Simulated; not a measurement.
**Charge state −1 of H_i (6-fold void) in LiTaF6 (R-3)**

Aim: the structure, spin and electronic states of H_i (6-fold void) in LiTaF6 (R-3) with charge −1. The model is a cell of 64 host atoms with 1 H put in.

Method: plane-wave PAW DFT, PBEsol; relaxation and single points of a defect supercell at fixed charge in a uniform background.

## (1) The structure

The cell holds 65 atoms: 8 Li, 8 Ta, 48 F and 1 H. Its edges and angles: a = 11.134 Å, b = 11.134 Å, c = 11.134 Å, α = 60.0°, β = 60.0°, γ = 60.0°. It derives from LiTaF6 (space group R-3). Nearest the centre at fractional (0.403, 0.403, 0.403): H65 at 0.00 Å, F36 at 2.19 Å, F13 at 2.19 Å, F19 at 2.19 Å, Ta58 at 2.65 Å, F40 at 2.86 Å, F23 at 2.86 Å, F14 at 2.86 Å. The cell carries charge −1.

As a file:

```xyz
65
Lattice="5.5634 3.2120 9.0934 -5.5634 3.2120 9.0934 0.0000 -6.4240 9.0934" Properties=species:S:1:pos:R:3 pbc="T T T"
Li    0.0000    0.0000    6.8200
Ta    0.0000    0.0000    0.0000
F     1.4170   -0.8578    7.9924
F    -1.4514   -0.7983    7.9924
F     0.0343    1.6561    7.9924
F    -1.4170    0.8578    5.6477
F     1.4514    0.7983    5.6477
F    -0.0343   -1.6561    5.6477
Li    0.0000   -3.2120   11.3667
Ta    0.0000   -3.2120    4.5467
F     1.4170   -4.0698   12.5391
F    -1.4514   -4.0103   12.5391
F     0.0343   -1.5559   12.5391
F    -1.4170   -2.3542   10.1944
F     1.4514   -2.4137   10.1944
F    -0.0343   -4.8681   10.1944
Li   -2.7817    1.6060   11.3667
Ta   -2.7817    1.6060    4.5467
F    -1.3646    0.7482   12.5391
F    -4.2331    0.8077   12.5391
F    -2.7474    3.2621   12.5391
F    -4.1987    2.4638   10.1944
F    -1.3303    2.4043   10.1944
F    -2.8160   -0.0501   10.1944
Li   -2.7817   -1.6060   15.9134
Ta   -2.7817   -1.6060    9.0934
F    -1.3646   -2.4638   17.0858
F    -4.2331   -2.4043   17.0858
F    -2.7474    0.0501   17.0858
F    -4.1987   -0.7482   14.7411
F    -1.3303   -0.8077   14.7411
F    -2.8160   -3.2621   14.7411
Li    2.7817    1.6060   11.3667
Ta    2.7817    1.6060    4.5467
F     4.1987    0.7482   12.5391
F     1.3303    0.8077   12.5391
F     2.8160    3.2621   12.5391
F     1.3646    2.4638   10.1944
F     4.2331    2.4043   10.1944
F     2.7474   -0.0501   10.1944
Li    2.7817   -1.6060   15.9134
Ta    2.7817   -1.6060    9.0934
F     4.1987   -2.4638   17.0858
F     1.3303   -2.4043   17.0858
F     2.8160    0.0501   17.0858
F     1.3646   -0.7482   14.7411
F     4.2331   -0.8077   14.7411
F     2.7474   -3.2621   14.7411
Li    0.0000    3.2120   15.9134
Ta    0.0000    3.2120    9.0934
F     1.4170    2.3542   17.0858
F    -1.4514    2.4137   17.0858
F     0.0343    4.8681   17.0858
F    -1.4170    4.0698   14.7411
F     1.4514    4.0103   14.7411
F    -0.0343    1.5559   14.7411
Li    0.0000    0.0000   20.4601
Ta    0.0000    0.0000   13.6401
F     1.4170   -0.8578   21.6325
F    -1.4514   -0.7983   21.6325
F     0.0343    1.6561   21.6325
F    -1.4170    0.8578   19.2878
F     1.4514    0.7983   19.2878
F    -0.0343   -1.6561   19.2878
H     0.0000    0.0000   10.9942
```

Known beforehand: the electronic dielectric constant, 2.05, and the static one, 6.02, computed on the host (DFPT, PBEsol).

The cell's shortest repeat is 11.1 Å.

## (2) Relaxing the atoms, PBEsol

Each atom starts 0.05 Å or so off its site in a random direction: a symmetric start keeps its symmetry, and would miss off-centre moves and Jahn–Teller distortions. Forces are taken at one point at (¼, ¼, ¼). The cell holds 1 electron more than the neutral one, with a uniform background that keeps it neutral on the whole.

The input, qm1.relax/input.yaml:

```yaml
crystal:
  lattice:
    - [2.78168807, 1.60600837, 4.54669953]
    - [-2.78168807, 1.60600837, 4.54669953]
    - [0.0, -3.21201669, 4.54669955]
  atoms:
    - { symbol: Li, position: [0.5, 0.5, 0.5] }
    - { symbol: Ta, position: [0.0, 0.0, 0.0] }
    - { symbol: F, position: [0.75164076, 0.24222292, 0.76398312] }
    - { symbol: F, position: [0.24222292, 0.76398312, 0.75164076] }
    - { symbol: F, position: [0.76398312, 0.75164076, 0.24222292] }
    - { symbol: F, position: [0.24835924, 0.75777708, 0.23601688] }
    - { symbol: F, position: [0.75777708, 0.23601688, 0.24835924] }
    - { symbol: F, position: [0.23601688, 0.24835924, 0.75777708] }
  supercell: [2, 2, 2]
  defects:
    - { interstitial: { symbol: H, position: [0.403011, 0.403011, 0.403011] } }
total_charge: -1
basis:
  ecutwfc: 420
  xc_grid: 2
hamiltonian:
  xc: pbesol
kpoints:
  mp_grid: { grid: [1, 1, 1], shift: [0.25, 0.25, 0.25] }
scf:
  occupations: { method: fixed }
  max_iter: 100
output:
  forces: true
  charged_corrections: { epsilon: 2.05, static_epsilon: 6.02 }
relax:
  f_tol: 0.02
  max_steps: 80
  random_displacement: { amplitude: 0.05, seed: 3574 }
checkpoint:
  write: "../qm1.relax.run"
  compress: false
  write_wavefunctions: true
  write_every: 100000
```

Run with:

```
$ dft run input.yaml --threads 4 --pin off --max-ram 6594MiB --backend cpu --events-out ev --progress --plain --runs-dir out
```

Numbers of over 12 decimals in the logs are rounded to 6 here.

What it wrote:

```text
[... repeated set-up lines and file paths are left out, and long positions are rounded to six places ...]
Engine: dft, aarch64-unknown-linux-gnu
Pseudopotentials: kind: paw
Pseudopotential: Li, paw, valence charge 3, recommended cutoff 420 eV (normal), Li.paw
Pseudopotential: Ta, paw, valence charge 13, recommended cutoff 420 eV (normal), Ta.paw
Pseudopotential: F, paw, valence charge 7, recommended cutoff 420 eV (normal), F.paw
Pseudopotential: H, paw, valence charge 1, recommended cutoff 420 eV (normal), H.paw
Functional definition: PBEsol
  exchange = pbesol_x
  correlation = pbesol_c
Crystal: 65 atoms, lattice volume = 974.976 Å³
Basis set: ecut = 420 eV, 19063 PW (Γ), exchange–correlation on 150×150×150 points (8 copies of the dense FFT grid, shifted against one another)
Bands: 298, of which v1, the nominal top of the filled ones, is band 233 counted from 1 (232 counted from 0)
Symmetry: 1 space group operations
k-points: 1
Non-local potential: Li, projectors of the file, l = 0: 3, l = 1: 2, l = 2: 1
Non-local potential: Ta, projectors of the file, l = 0: 3, l = 1: 2, l = 2: 2, l = 3: 1
Non-local potential: F, projectors of the file, l = 0: 2, l = 1: 2, l = 2: 1
Non-local potential: H, projectors of the file, l = 0: 2, l = 1: 1
PAW form: soft (Blöchl's): semilocal exchange-correlation on the pseudo side does not see the compensation charge
PAW frozen core: Ta, regenerated for the run's functional, and the local potential with it (the file was generated under x = pbe(κ = 0.804, μ = 0.219515), c = pbe(β = 0.066725))
PAW frozen core: F, regenerated for the run's functional, and the local potential with it (the file was generated under x = pbe(κ = 0.804, μ = 0.219515), c = pbe(β = 0.066725))
PAW one-centre angular grid: Li, 110 points (default); XC on 64 Gauss nodes
PAW one-centre angular grid: Ta, 590 points (default); XC on 64 Gauss nodes
PAW one-centre angular grid: F, 110 points (default); XC on 64 Gauss nodes
PAW one-centre angular grid: H, 110 points (default); XC on 64 Gauss nodes
Initial density: superposition of atomic densities (neutral atoms scaled as one to the charged cell's electrons: chi_scale 0, normalization atom), corrected by the library's trained network
Initial wavefunctions: pseudopotential atomic-orbital guess
Functional: x = pbesol(κ = 0.804, μ = 0.123457), c = pbesol(β = 0.046)
SCF iter   1: F=—  HF=-118580.209715 eV  |F-HF|=—  |Δ(HF+E_count)|=         —  Δρ=2.49e-2  dr2=8.40e0  ethr=1.77e-3  ⟨swp⟩=4.0  Hψ=866  notcnv=0  defer=58
preconditioner: auto → Resta (q_TF=auto, 2.412 Å⁻¹)  ε∞=3.3  [insulator: Δε(μ)=2.434 eV  Ē_g=15.456 eV  n_scr=258 (ndim 8)  ℏωp=23.4 eV  f_vac=0.273  ε∞_Penn≈3.3]
SCF iter   2: F=—  HF=-118577.749974 eV  |F-HF|=—  |Δ(HF+E_count)|=    2.46e0  Δρ=7.74e-3  dr2=1.64e0  ethr=1.77e-3  ⟨swp⟩=2.0  Hψ=409  notcnv=0  defer=60
SCF iter   3: F=—  HF=-118579.544458 eV  |F-HF|=—  |Δ(HF+E_count)|=    1.79e0  Δρ=3.35e-2  dr2=2.91e1  ethr=3.52e-4  ⟨swp⟩=3.0  Hψ=493  notcnv=0  defer=61  recentre
SCF iter   4: F=—  HF=-118577.718679 eV  |F-HF|=—  |Δ(HF+E_count)|=    1.83e0  Δρ=3.10e-2  dr2=2.46e1  ethr=3.52e-4  ⟨swp⟩=2.0  Hψ=321  notcnv=0  defer=60
SCF iter   5: F=—  HF=-118577.721113 eV  |F-HF|=—  |Δ(HF+E_count)|=   2.43e-3  Δρ=6.12e-3  dr2=1.45e0  ethr=3.52e-4  ⟨swp⟩=3.0  Hψ=248  notcnv=0  defer=61
SCF iter   6: F=—  HF=-118577.868113 eV  |F-HF|=—  |Δ(HF+E_count)|=   1.47e-1  Δρ=3.11e-2  dr2=2.56e1  ethr=3.11e-4  ⟨swp⟩=2.0  Hψ=329  notcnv=0  defer=57  recentre
SCF iter   7: F=—  HF=-118577.866103 eV  |F-HF|=—  |Δ(HF+E_count)|=   2.01e-3  Δρ=3.10e-2  dr2=2.54e1  ethr=3.11e-4  ⟨swp⟩=1.0  Hψ=251  notcnv=0  defer=47
SCF iter   8: F=—  HF=-118577.665566 eV  |F-HF|=—  |Δ(HF+E_count)|=   2.01e-1  Δρ=2.95e-2  dr2=2.28e1  ethr=3.11e-4  ⟨swp⟩=1.0  Hψ=251  notcnv=0  defer=47
SCF iter   9: F=—  HF=-118578.115217 eV  |F-HF|=—  |Δ(HF+E_count)|=   4.50e-1  Δρ=3.08e-2  dr2=2.52e1  ethr=3.11e-4  ⟨swp⟩=1.0  Hψ=251  notcnv=0  defer=49
SCF iter  10: F=—  HF=-118578.872175 eV  |F-HF|=—  |Δ(HF+E_count)|=   7.57e-1  Δρ=2.82e-2  dr2=2.14e1  ethr=3.11e-4  ⟨swp⟩=2.0  Hψ=253  notcnv=0  defer=51
SCF iter  11: F=—  HF=-118579.117016 eV  |F-HF|=—  |Δ(HF+E_count)|=   2.45e-1  Δρ=3.19e-2  dr2=2.75e1  ethr=3.11e-4  ⟨swp⟩=2.0  Hψ=314  notcnv=0  defer=56
SCF iter  12: F=—  HF=-118577.914891 eV  |F-HF|=—  |Δ(HF+E_count)|=    1.20e0  Δρ=2.60e-2  dr2=1.82e1  ethr=3.11e-4  ⟨swp⟩=3.0  Hψ=557  notcnv=0  defer=56
SCF iter  13: F=—  HF=-118577.631262 eV  |F-HF|=—  |Δ(HF+E_count)|=   2.84e-1  Δρ=4.69e-3  dr2=8.10e-1  ethr=3.11e-4  ⟨swp⟩=2.0  Hψ=252  notcnv=0  defer=48
SCF iter  14: F=—  HF=-118577.640932 eV  |F-HF|=—  |Δ(HF+E_count)|=   9.67e-3  Δρ=5.21e-3  dr2=8.55e-1  ethr=1.74e-4  ⟨swp⟩=1.0  Hψ=311  notcnv=0  defer=50
SCF iter  15: F=—  HF=-118577.658153 eV  |F-HF|=—  |Δ(HF+E_count)|=   1.72e-2  Δρ=5.84e-3  dr2=9.63e-1  ethr=1.74e-4  ⟨swp⟩=1.0  Hψ=251  notcnv=0  defer=47
SCF iter  16: F=—  HF=-118577.615277 eV  |F-HF|=—  |Δ(HF+E_count)|=   4.29e-2  Δρ=4.41e-3  dr2=5.76e-1  ethr=1.74e-4  ⟨swp⟩=2.0  Hψ=252  notcnv=0  defer=47
SCF iter  17: F=—  HF=-118577.609098 eV  |F-HF|=—  |Δ(HF+E_count)|=   6.18e-3  Δρ=4.50e-3  dr2=6.03e-1  ethr=1.24e-4  ⟨swp⟩=1.0  Hψ=251  notcnv=0  defer=47
SCF iter  18: F=—  HF=-118577.681559 eV  |F-HF|=—  |Δ(HF+E_count)|=   7.25e-2  Δρ=2.91e-2  dr2=2.39e1  ethr=1.24e-4  ⟨swp⟩=2.0  Hψ=252  notcnv=0  defer=47  recentre
SCF iter  19: F=—  HF=-118577.609112 eV  |F-HF|=—  |Δ(HF+E_count)|=   7.24e-2  Δρ=4.81e-3  dr2=6.84e-1  ethr=1.24e-4  ⟨swp⟩=1.0  Hψ=311  notcnv=0  defer=47
SCF iter  20: F=—  HF=-118577.592149 eV  |F-HF|=—  |Δ(HF+E_count)|=   1.70e-2  Δρ=3.71e-3  dr2=3.96e-1  ethr=1.24e-4  ⟨swp⟩=2.0  Hψ=252  notcnv=0  defer=47
SCF iter  21: F=—  HF=-118577.585881 eV  |F-HF|=—  |Δ(HF+E_count)|=   6.27e-3  Δρ=1.03e-2  dr2=2.87e0  ethr=8.51e-5  ⟨swp⟩=1.0  Hψ=251  notcnv=0  defer=47  recentre
SCF iter  22: F=—  HF=-118577.588733 eV  |F-HF|=—  |Δ(HF+E_count)|=   2.85e-3  Δρ=9.75e-3  dr2=2.55e0  ethr=8.51e-5  ⟨swp⟩=1.0  Hψ=251  notcnv=0  defer=47
SCF iter  23: F=—  HF=-118577.588259 eV  |F-HF|=—  |Δ(HF+E_count)|=   4.74e-4  Δρ=2.00e-2  dr2=1.15e1  ethr=8.51e-5  ⟨swp⟩=1.0  Hψ=251  notcnv=0  defer=47  recentre
SCF iter  24: F=—  HF=-118577.582534 eV  |F-HF|=—  |Δ(HF+E_count)|=   5.72e-3  Δρ=2.80e-3  dr2=2.01e-1  ethr=8.51e-5  ⟨swp⟩=1.0  Hψ=251  notcnv=0  defer=47
SCF iter  25: F=—  HF=-118577.577553 eV  |F-HF|=—  |Δ(HF+E_count)|=   4.98e-3  Δρ=2.73e-3  dr2=1.82e-1  ethr=4.31e-5  ⟨swp⟩=1.0  Hψ=251  notcnv=0  defer=51
SCF iter  26: F=—  HF=-118577.586068 eV  |F-HF|=—  |Δ(HF+E_count)|=   8.52e-3  Δρ=3.70e-3  dr2=3.88e-1  ethr=3.91e-5  ⟨swp⟩=2.0  Hψ=254  notcnv=0  defer=57
[...]
relax step   5: F+E_penalty+E_count = -118580.74822792 eV  Δ(F+E_penalty+E_count) = -4.496e-1 eV  max|allowed force component| = 1.343e0 eV/Å  Δτ_max = 0.1951 Å  (6 SCF iters, dr2 threshold 1.00e-4 eV, accepted)
relax step   6: F+E_penalty+E_count = -118580.99335148 eV  Δ(F+E_penalty+E_count) = -2.451e-1 eV  max|allowed force component| = 1.271e0 eV/Å  Δτ_max = 0.1951 Å  (7 SCF iters, dr2 threshold 1.00e-4 eV, accepted)
relax step   7: F+E_penalty+E_count = -118581.10000034 eV  Δ(F+E_penalty+E_count) = -1.066e-1 eV  max|allowed force component| = 2.217e-1 eV/Å  Δτ_max = 0.1508 Å  (7 SCF iters, dr2 threshold 1.00e-4 eV, accepted)
relax step   8: F+E_penalty+E_count = -118581.12108949 eV  Δ(F+E_penalty+E_count) = -2.109e-2 eV  max|allowed force component| = 4.496e-2 eV/Å  Δτ_max = 0.0478 Å  (6 SCF iters, dr2 threshold 3.07e-6 eV, accepted)
relax step   9: F+E_penalty+E_count = -118581.12471732 eV  Δ(F+E_penalty+E_count) = -3.628e-3 eV  max|allowed force component| = 1.924e-1 eV/Å  Δτ_max = 0.0442 Å  (7 SCF iters, accepted)
relax step  10: F+E_penalty+E_count = -118581.12956233 eV  Δ(F+E_penalty+E_count) = -4.845e-3 eV  max|allowed force component| = 1.161e-2 eV/Å  Δτ_max = 0.0389 Å  (6 SCF iters, dr2 threshold 2.31e-6 eV, accepted)
relax step  11: F+E_penalty+E_count = -118581.12956305 eV  Δ(F+E_penalty+E_count) = -7.161e-7 eV  max|allowed force component| = 1.160e-2 eV/Å  Δτ_max = 0.0000 Å  (3 SCF iters, accepted)
relax step  12: F+E_penalty+E_count = -118581.12050685 eV  Δ(F+E_penalty+E_count) = +9.056e-3 eV  max|allowed force component| = 3.286e-1 eV/Å  Δτ_max = 0.1491 Å  (9 SCF iters, rejected (line search))
relax step  13: F+E_penalty+E_count = -118581.13363110 eV  Δ(F+E_penalty+E_count) = -4.068e-3 eV  max|allowed force component| = 6.019e-2 eV/Å  Δτ_max = 0.0555 Å  (8 SCF iters, accepted)
relax step  14: F+E_penalty+E_count = -118581.13291689 eV  Δ(F+E_penalty+E_count) = +7.142e-4 eV  max|allowed force component| = 8.448e-2 eV/Å  Δτ_max = 0.0622 Å  (6 SCF iters, dr2 threshold 3.62e-6 eV, rejected (line search))
relax step  15: F+E_penalty+E_count = -118581.13495182 eV  Δ(F+E_penalty+E_count) = -1.321e-3 eV  max|allowed force component| = 3.317e-2 eV/Å  Δτ_max = 0.0304 Å  (7 SCF iters, accepted)
relax step  16: F+E_penalty+E_count = -118581.13395899 eV  Δ(F+E_penalty+E_count) = +9.928e-4 eV  max|allowed force component| = 8.616e-2 eV/Å  Δτ_max = 0.0212 Å  (7 SCF iters, rejected (line search))
SCF iter   1: F=—  HF=-118581.134078 eV  |F-HF|=—  |Δ(HF+E_count)|=         —  Δρ=8.78e-4  dr2=3.30e-3  ethr=4.34e-6  ⟨swp⟩=5.0  Hψ=807  notcnv=0  defer=62
SCF iter   2: F=—  HF=-118581.133739 eV  |F-HF|=—  |Δ(HF+E_count)|=   3.38e-4  Δρ=4.51e-4  dr2=8.50e-4  ethr=7.07e-7  ⟨swp⟩=2.0  Hψ=328  notcnv=0  defer=58
SCF iter   3: F=—  HF=-118581.133723 eV  |F-HF|=—  |Δ(HF+E_count)|=   1.64e-5  Δρ=1.71e-4  dr2=1.90e-4  ethr=1.82e-7  ⟨swp⟩=2.0  Hψ=452  notcnv=0  defer=44
SCF iter   4: F=—  HF=-118581.133684 eV  |F-HF|=—  |Δ(HF+E_count)|=   3.92e-5  Δρ=2.53e-5  dr2=5.83e-6  ethr=4.08e-8  ⟨swp⟩=2.0  Hψ=407  notcnv=0  defer=42
SCF iter   5: F=—  HF=-118581.135000 eV  |F-HF|=—  |Δ(HF+E_count)|=   1.32e-3  Δρ=8.63e-6  dr2=6.18e-7  ethr=1.25e-9  ⟨swp⟩=2.0  Hψ=481  notcnv=0  defer=42
SCF iter   6: F=—  HF=-118581.135001 eV  |F-HF|=—  |Δ(HF+E_count)|=   4.26e-7  Δρ=5.27e-6  dr2=2.06e-7  ethr=2.15e-11  ⟨swp⟩=4.0  Hψ=913  notcnv=0
SCF iter   7: F=-118581.135001 eV  HF=-118581.135001 eV  |F-HF|=2.78e-9  |Δ(HF+E_count)|=   2.15e-8  Δρ=1.96e-6  dr2=3.22e-8  ethr=2.15e-11  ⟨swp⟩=4.0  Hψ=830  notcnv=0
SCF 17 converged in 7 iterations: F = -118581.135001 eV  dr2 = 3.22e-8
relax step  17: F+E_penalty+E_count = -118581.13500069 eV  Δ(F+E_penalty+E_count) = -4.887e-5 eV  max|allowed force component| = 1.624e-2 eV/Å  Δτ_max = 0.0106 Å  (7 SCF iters, accepted)
NSCF: frozen V_eff on 1 k-points
the band table was solved once a step of the walk had ended and its energy, with any forces and stress, was formed, with the checks that follow a solve (1192 applications of the Hamiltonian). They found nothing against the state; [...]
SCF converged after 7 iterations
Free energy (F): -118581.135001 eV
Harris-Foulkes:  -118581.135001 eV  (|F-HF|=2.78e-9)
Internal energy: -118581.135001 eV  (E = F + TS)
E sigma→0 (E₀):  -118581.135001 eV
Fermi energy:    2.640555 eV
--- Per-component energies (eV) ---
  E_band       = -6025.952436
  E_kinetic    = 12956.514427
  E_local      = -47410.495121  (includes V_loc(G=0)·N_el)
  E_nonlocal   = 3413.788297
  E_hartree    = 17887.820525
  E_xc         = -5579.880248
  E_vxc        = -6585.752327  (∫ρ·V_xc dr)
  E_paw        = -75634.830497  (= ΣΔE_a)
  E_vpaw       = -4175.741200  (= ΣTr[D̂ρ^β])
  E_aug_tail   = 0.097247  (compensation charges beyond the density's cutoff)
  E_ewald      = -24217.896049
  E_core_change = 3.746418  (= ΣΔE_core)
  E_smearing   = -0.000000  (= −TS)
  E_closure    = 0.000000  (closes the sum)
  E_deformation_potential = -9.866034  (in the stress; not in F)
  Σ components = -118581.135001   (vs F -118581.135001, Δ=0.00e0)
--- Forces (eV/Å), atoms counted from 1 ---
  atom   1  Li     0.00040306    -0.00064044     0.00079452
  atom   2  Ta     0.00449500     0.00497583    -0.01624128
  [... 10 atoms left out ...]
  atom  13  F      0.00161919    -0.01044913    -0.00314679
  atom  14  F      0.00596916    -0.00439936     0.00600574
  [... 4 atoms left out ...]
  atom  19  F     -0.00859049     0.00169609     0.00008084
  [... 3 atoms left out ...]
  atom  23  F     -0.00599853    -0.00223830     0.00443728
  atom  24  F     -0.00040459     0.00984505     0.00743168
  [... 11 atoms left out ...]
  atom  36  F      0.00478331    -0.00193017    -0.00982972
  [... 1 atom left out ...]
  atom  38  F      0.00774570    -0.00156251     0.00406114
  [... 1 atom left out ...]
  atom  40  F      0.00042083     0.01012350     0.00296010
  [... 17 atoms left out ...]
  atom  58  Ta    -0.00060597     0.01601378    -0.00516815
  [... 6 atoms left out ...]
  atom  65  H      0.00594939     0.00177433    -0.01430710
  max |Σ_I F_I| component: 2.77e-5 eV/Å
--- Charged-cell corrections in eV (Makov–Payne, q = -1.000 e, ε = 6.020) ---
  F (periodic)     = -118581.135001  (uncorrected; the corrections below are reported, never added to it)
  E_corr1          = +0.348364  (monopole, q²α_M/2εL)
  F Makov-Payne    = -118580.786636  (F + E_corr1; no measured alignment; for a localised charge, not one spread in a band: unchecked)
  no potential alignment in this run, which stands beside a crystal: run the host's input off dft write-host-input, and read the two finished runs by dft place-levels (neither reads a slab, a wire or a sheet, whose cell leaves a vacuum)
--- Band table (eV) ---
  k-point 0: bands = ["-67.2449", "-67.2435", "-67.2416", "-67.2065", [... 290 left out ...] "12.4652", "12.7557", "12.7709", "12.7787"]
--- Relaxed structure (17 steps of the walk, 14 accepted, 0 SCFs on fresh bases) ---
  F+E_penalty+E_count = -118581.13500069 eV   max|allowed force component| = 1.624e-2 eV/Å
  atoms:
    - { symbol: Li, position: [0.248952, 0.249826, 0.248987] }
    - { symbol: Ta, position: [-0.001998, -0.001258, -0.002281] }
    [... 10 atoms left out ...]
    - { symbol: F, position: [0.391577, 0.356742, 0.662790] }
    - { symbol: F, position: [0.131438, 0.378314, 0.609491] }
    [... 4 atoms left out ...]
    - { symbol: F, position: [0.355986, 0.662158, 0.391708] }
    [... 3 atoms left out ...]
    - { symbol: F, position: [0.376748, 0.610008, 0.131737] }
    - { symbol: F, position: [0.108961, 0.632005, 0.381067] }
    [... 11 atoms left out ...]
    - { symbol: F, position: [0.662292, 0.392855, 0.355600] }
    [... 1 atom left out ...]
    - { symbol: F, position: [0.630601, 0.381847, 0.109625] }
    [... 1 atom left out ...]
    - { symbol: F, position: [0.609562, 0.132375, 0.377102] }
    [... 17 atoms left out ...]
    - { symbol: Ta, position: [0.491681, 0.492000, 0.491841] }
    [... 6 atoms left out ...]
    - { symbol: H, position: [0.426639, 0.426304, 0.427296] }
```

It took 3.7 min on 4 threads of Arm Neoverse V2, shared host; peak memory 1.9 GiB; 14 min of CPU time.

The steps of the relaxation:

```tsv
step	energy less that of the first step (eV)	largest force component (eV/Å)
1	0.0000	2.8829
2	-1.4197	1.9487
3	-2.2023	2.0367
4	-2.7323	1.7535
5	-3.1819	1.3429
6	-3.4270	1.2712
7	-3.5337	0.2217
8	-3.5547	0.0450
9	-3.5584	0.1924
10	-3.5632	0.0116
11	-3.5632	0.0116
12	-3.5542	0.3286
13	-3.5673	0.0602
14	-3.5666	0.0845
15	-3.5686	0.0332
16	-3.5676	0.0862
17	-3.5687	0.0162
```

Relaxation steps 12, 14, 16 were tried and not accepted.

The atoms that moved most (Å, from the sites as typed, ahead of the random displacement, the mean shift of all atoms taken out):

```tsv
atom	dx	dy	dz	length
H65	0.006	-0.008	0.653	0.653
F13	0.164	-0.301	0.298	0.454
F36	0.173	0.295	0.294	0.451
F19	-0.334	0.003	0.286	0.440
Li25	0.160	0.091	-0.152	0.239
Li49	0.000	-0.183	-0.150	0.236
Li41	-0.156	0.090	-0.148	0.233
Ta58	0.003	-0.002	-0.218	0.218
```

The largest force component ends at 0.0162 eV/Å, within the tolerance of 0.02 eV/Å. The energy fell by 3.57 eV, counted from the randomly displaced start.

Neighbours of H65 at the end:

```tsv
atom	distance (Å)
Ta58	1.776
F13	2.207
F19	2.208
F36	2.210
F40	3.031
F14	3.033
F23	3.045
Li9	3.135
Li33	3.142
Li17	3.155
```

(Part 1 of 3 ends here.)

[Logs are printed without paths, hosts, clocks, repeated set-up lines and the standing remarks that a program may print on its own settings, such as how far it seeks lower states.]

[Hosts, paths, dates, database ids (printed as entryN), source tags and the programs' standing remarks are cut or masked in the printed files.]

[A defect's name tells the site on which it was built; relaxed atoms can leave that site.]

[For some hosts the program warned that the k-mesh of the response run may be too coarse for force constants and the static dielectric constant; such warnings are not shown here.]
